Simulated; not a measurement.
# Al2O3 (R-3c), small polaron or free hole, part 2 of 2

Question: is an added hole in Al2O3 (R-3c) a free carrier or a small polaron? The trial puts it on a pair of O atoms pulled together. The model is a cell of 80 host atoms; several levels of theory are compared, with their cost.

Plane-wave PAW DFT, PBE+U; relaxation of all atoms of a supercell at fixed charge in a uniform background.

So far. Step 4 (States in the gap, PBE+U (8 eV)): Under PBE+U (8 eV) at the zone centre alone, the highest filled state is spin up, spread over 50 of 80 atoms, and the lowest empty one, 4.58 eV above it, is spin down, spread over 2 of 80 atoms. Step 4 (States in the gap, PBE+U (8 eV)): Uncorrected and at zero smearing, the relaxed cell lies 1.51 eV below the carrier in the undistorted cell.

**5. Placing the level against the band edges**

A charged cell interacts with its images and has another zero of potential than the host, so place-levels corrects and aligns it with a run of the defect-free crystal.

levels.U8.yaml reads:

```yaml
host:
  run: host.U8.run
states: [qp1_M1_trap.U8.run, q0_ideal.U8.run]
geometry_from:
  qp1_M1_trap.U8.run: qp1_M1_trap.U8relax.run
  q0_ideal.U8.run: q0_ideal.U8relax.run
  host.U8.run: host.U8relax.run
chemical_potentials: {}
```

On the command line:

```sh
dft place-levels levels.U8.yaml -- --threads 8 --pin off --max-ram 17899MiB
```

Elapsed: 0.15 s, on 8 threads of Arm Neoverse V2, shared host.

Counted from the neutral cell, this state lies 1.37 eV below a free hole at the valence top.

**6. Koopmans check**

With the atoms held, the hole is filled again. If the energy is linear in the filling of the trapped state, its one-particle level equals the difference of the two total energies; the miss tells whether the cure for self-interaction is too weak or too strong.

vertical.U8.yaml reads:

```yaml
host:
  run: host.U8.run
states: [qp1_M1_trap.U8.run, q0_ideal.U8.run]
geometry_from:
  qp1_M1_trap.U8.run: qp1_M1_trap.U8relax.run
  q0_ideal.U8.run: q0_ideal.U8relax.run
  host.U8.run: host.U8relax.run
  qp1_M1_trap.U8.at_q0.run: qp1_M1_trap.U8relax.run
chemical_potentials: {}
epsilon: [3.3, 3.3, 3.26]
static_epsilon: [9.72, 9.72, 11.81]
vertical:
  - { from: qp1_M1_trap.U8.run, to: qp1_M1_trap.U8.at_q0.run, alignment: { sites: { defect_position: [0.701541, 0.125, 0.548459] } } }
```

On the command line:

```sh
dft place-levels vertical.U8.yaml -- --threads 8 --pin off --max-ram 17899MiB
```

The job ended after 0.25 s (8 threads).

For the trial state:

```csv
vertical level from total energies (eV),its correction (eV),one-particle level at charge +1 (eV),at charge 0 (eV)
3.52,0.29,4.13,2.99
```

All above the valence top and corrected for the images. The level at charge +1 misses the vertical level by 0.62 eV, less than the image corrections that enter it (-0.44 eV on the one-particle level, 0.29 eV on the vertical one), so the test is rough.

**7. Relaxing again with PBE+U (7 eV)**

U goes from 8.0 to 7.0 eV, from the same distorted start, to see how the trapping follows it.

qp1_M1_trap.U7relax/input.yaml reads:

```yaml
crystal:
  lattice:
    - [4.80856007, 2.77622345, 8.74991451]
    - [-4.80856007, 2.77622345, 8.74991451]
    - [0.0, -5.5524469, 8.74991451]
  atoms:
    - { symbol: Al, position: [0.323938, 0.323938, 0.323938] }
    - { symbol: Al, position: [0.426062, 0.426062, 0.426062] }
[... 13 atom lines left out ...]
    - { symbol: O, position: [0.471918, 0.125, 0.778082] }
[... 24 atom lines left out ...]
    - { symbol: Al, position: [0.823938, 0.323938, 0.323938] }
[... 7 atom lines left out ...]
    - { symbol: O, position: [0.636941, 0.254254, 0.483804], spin: 0.5 }
[... 3 atom lines left out ...]
    - { symbol: Al, position: [0.573938, 0.073938, 0.573938] }
    - { symbol: Al, position: [0.676062, 0.176062, 0.676062] }
[... 25 atom lines left out ...]
    - { symbol: O, position: [0.766141, 0.995746, 0.613113], spin: 0.5 }
  host:
    repeats: [2, 2, 2]
    atoms:
      - { symbol: Al, position: [0.647875, 0.647875, 0.647875] }
      - { symbol: Al, position: [0.852125, 0.852125, 0.852125] }
      # ... 8 more atoms of the perfect host
total_charge: 1
basis:
  ecutwfc: 420
  xc_grid: 2
hamiltonian:
  xc: pbe
  hubbard: { sites: [{ species: O, l: p, u_eff: 7.0 }] }
kpoints:
  mp_grid: { grid: [1, 1, 1] }
magnetization:
  spin_polarized: true
  initial_magnetization: 1
  spin_locking: { lock_magnetization: hard }
scf:
  occupations: { method: fixed }
  max_iter: 60
output:
  forces: true
  charged_corrections:
    epsilon: [3.3, 3.3, 3.26]
    static_epsilon: [9.72, 9.72, 11.81]
    defect_position: [0.701541, 0.125, 0.548459]
relax:
  f_tol: 0.02
  max_steps: 60
  random_displacement: { amplitude: 0.02, seed: 305 }
checkpoint:
  write: "../qp1_M1_trap.U7relax.run"
  compress: false
  write_wavefunctions: true
  write_every: 100000
```

On the command line:

```sh
dft run input.yaml --threads 8 --pin off --max-ram 17899MiB --backend cpu --events-out ev --progress --plain --runs-dir out
```

Run time: 2.3 min. Hardware: 8 threads; peak memory 1.5 GiB.

The relaxation took 17 steps and gained 2.22 eV from the distorted start.

From the single point at the end of this step. Largest moments: 0.78 μB on O80, 0.02 μB on O58 and 0.02 μB on O77. The sizes of the moments in the atoms' spheres add to about 0.9 μB, shared by 1.2 atoms in effect, 99 % of it within 3.2 Å of the largest: the carrier is localised at or next to the trial site.

The energy against the free carrier goes from -1.37 eV (PBE+U (8 eV)) to -1.01 eV, and the gap from 8.37 to 8.03 eV.

**8. Relaxing again with PBE+U (4 eV)**

U goes from 7.0 to 4.0 eV, from the same distorted start, to see how the trapping follows it. The final points of this step sample one point at (¼, ¼, ¼), those of the first the zone centre alone.

qp1_M1_trap.U4relax/input.yaml, as its differences from qp1_M1_trap.U7relax/input.yaml of step 7:

```diff
@@ -31,3 +31,3 @@
   xc: pbe
-  hubbard: { sites: [{ species: O, l: p, u_eff: 7.0 }] }
+  hubbard: { sites: [{ species: O, l: p, u_eff: 4.0 }] }
 kpoints:
@@ -52,3 +52,3 @@
 checkpoint:
-  write: "../qp1_M1_trap.U7relax.run"
+  write: "../qp1_M1_trap.U4relax.run"
   compress: false
```

The job ended after 33 s (8 threads; peak memory 1.5 GiB; 3.9 min of CPU time).

The relaxation took 5 steps and gained 1.13 eV from the distorted start.

From the single point at the end of this step. The sizes of the moments in the atoms' spheres add to about 1.0 μB, shared by more than 30 atoms in effect: the carrier has spread out.

No level is given here: the program refused to align this charged cell with the host.

**9. Relaxing again with PBE**

As a control, the same structure relaxes without exact exchange or U. The start is the structure of PBE+U (8 eV).

qp1_M1_trap.semirelax/input.yaml reads:

```yaml
crystal:
  checkpoint: "../qp1_M1_trap.U8relax.run"
  host: checkpoint
total_charge: 1
basis:
  ecutwfc: 420
  xc_grid: 2
hamiltonian:
  xc: pbe
kpoints:
  mp_grid: { grid: [1, 1, 1] }
magnetization:
  spin_polarized: true
  initial_magnetization: 1
  spin_locking: { lock_magnetization: hard }
scf:
  occupations: { method: fermi_dirac, width: 0.01 }
  max_iter: 60
output:
  forces: true
  charged_corrections:
    epsilon: [3.3, 3.3, 3.26]
    static_epsilon: [9.72, 9.72, 11.81]
    defect_position: [0.701541, 0.125, 0.548459]
relax:
  f_tol: 0.02
  max_steps: 60
  escape_saddle: false
checkpoint:
  write: "../qp1_M1_trap.semirelax.run"
  compress: false
  write_wavefunctions: true
  write_every: 100000
```

It took 30 s on 8 threads; peak memory 1.5 GiB.

The relaxation took 5 steps and gained 0.67 eV.

From the single point at the end of this step. The sizes of the moments in the atoms' spheres add to about 0.9 μB, shared by more than 30 atoms in effect: the carrier has spread out.

No level is given here: the program refused to align this charged cell with the host.

**10. Relaxing again with r2SCAN**

The relaxed structure is now handed to a plain semilocal functional and relaxed again, to see what is left without exact exchange or U. The start is the structure of PBE+U (8 eV).

qp1_M1_trap.scanrelax/input.yaml, as its differences from qp1_M1_trap.semirelax/input.yaml of step 9:

```diff
@@ -5,6 +5,6 @@
 basis:
-  ecutwfc: 420
+  ecutwfc: 500
   xc_grid: 2
 hamiltonian:
-  xc: pbe
+  xc: r2scan
 kpoints:
@@ -29,3 +29,3 @@
 checkpoint:
-  write: "../qp1_M1_trap.semirelax.run"
+  write: "../qp1_M1_trap.scanrelax.run"
   compress: false
```

Wall time 78 s (8 threads); peak memory 2.1 GiB.

The relaxation took 6 steps and gained 0.48 eV.

From the single point at the end of this step. The sizes of the moments in the atoms' spheres add to about 1.0 μB, shared by more than 30 atoms in effect: the carrier has spread out.

No level is given here: the program refused to align this charged cell with the host.

**11. All levels of theory side by side**

```csv
level of theory,atoms,k-points,gap (eV),atoms that share the moment,localised,energy against the free hole (eV),Koopmans miss (eV),time for the trial state
PBE+U (8 eV),relaxed,the zone centre alone,8.37,1.2,yes,-1.37,0.62,1.9 min
PBE+U (7 eV),relaxed,the zone centre alone,8.03,1.2,yes,-1.01,0.27,2.4 min
PBE+U (4 eV),relaxed,"one point at (¼, ¼, ¼)",-,more than 30,no,-,-,73 s
PBE,relaxed,the zone centre alone,-,more than 30,no,-,-,37 s
r2SCAN,relaxed,the zone centre alone,-,more than 30,no,-,-,91 s
```

**12. Summary of results**

```yaml
carrier_localised_pbe_u_8_ev: yes
carrier_localised_pbe_u_7_ev: yes
carrier_localised_pbe_u_4_ev: no
carrier_localised_pbe: no
carrier_localised_r2scan: no
energy_of_the_hole_against_its_band_edge_pbe_u_8_ev: -1.37 eV
energy_of_the_hole_against_its_band_edge_pbe_u_7_ev: -1.01 eV
```

With PBE+U (7 eV) the hole is localised, mostly on O80, and lies 1.01 eV below the free carrier: a stable small polaron at this level. The pair of the trial did not stay bound. Among the unlike neighbours of O80, the distance changes most, or as much as any, to Al54, from 2.00 to 2.30 Å (PBE+U (8 eV)). The answer hangs on the method: localised after relaxing with PBE+U (8 eV) and PBE+U (7 eV), spread with PBE+U (4 eV), PBE and r2SCAN. Semilocal functionals favour spread carriers, so their answer alone decides nothing. The Koopmans misses (0.62 eV with PBE+U (8 eV) and 0.27 eV with PBE+U (7 eV)) allow no firm verdict on self-interaction, since a miss is smaller than the correction that enters it. U acts on all atoms of that kind, so it also moves the host's gap, from 8.03 to 8.37 eV over the rows with a level. The point with the carrier in the undistorted cell ran without the search for lower states. The rows differ in their k-points too, so differences between them mix the functional with the sampling. One trial site was relaxed, so another site or form can lie lower. Limits: sampling at the zone centre alone can move energies of charged and open-shell states by tenths of an eV or more in cells of this size; gap and trapping depend on the U chosen (O p 7.0 eV).

[Logs are printed without paths, hosts, clocks, repeated set-up lines and the standing remarks that a program may print on its own settings, such as how far it seeks lower states.]

[Hosts, paths, dates, database ids (printed as entryN), source tags and the programs' standing remarks are cut or masked in the printed files.]

[For some hosts the program warned that the k-mesh of the response run may be too coarse for force constants and the static dielectric constant; such warnings are not shown here.]
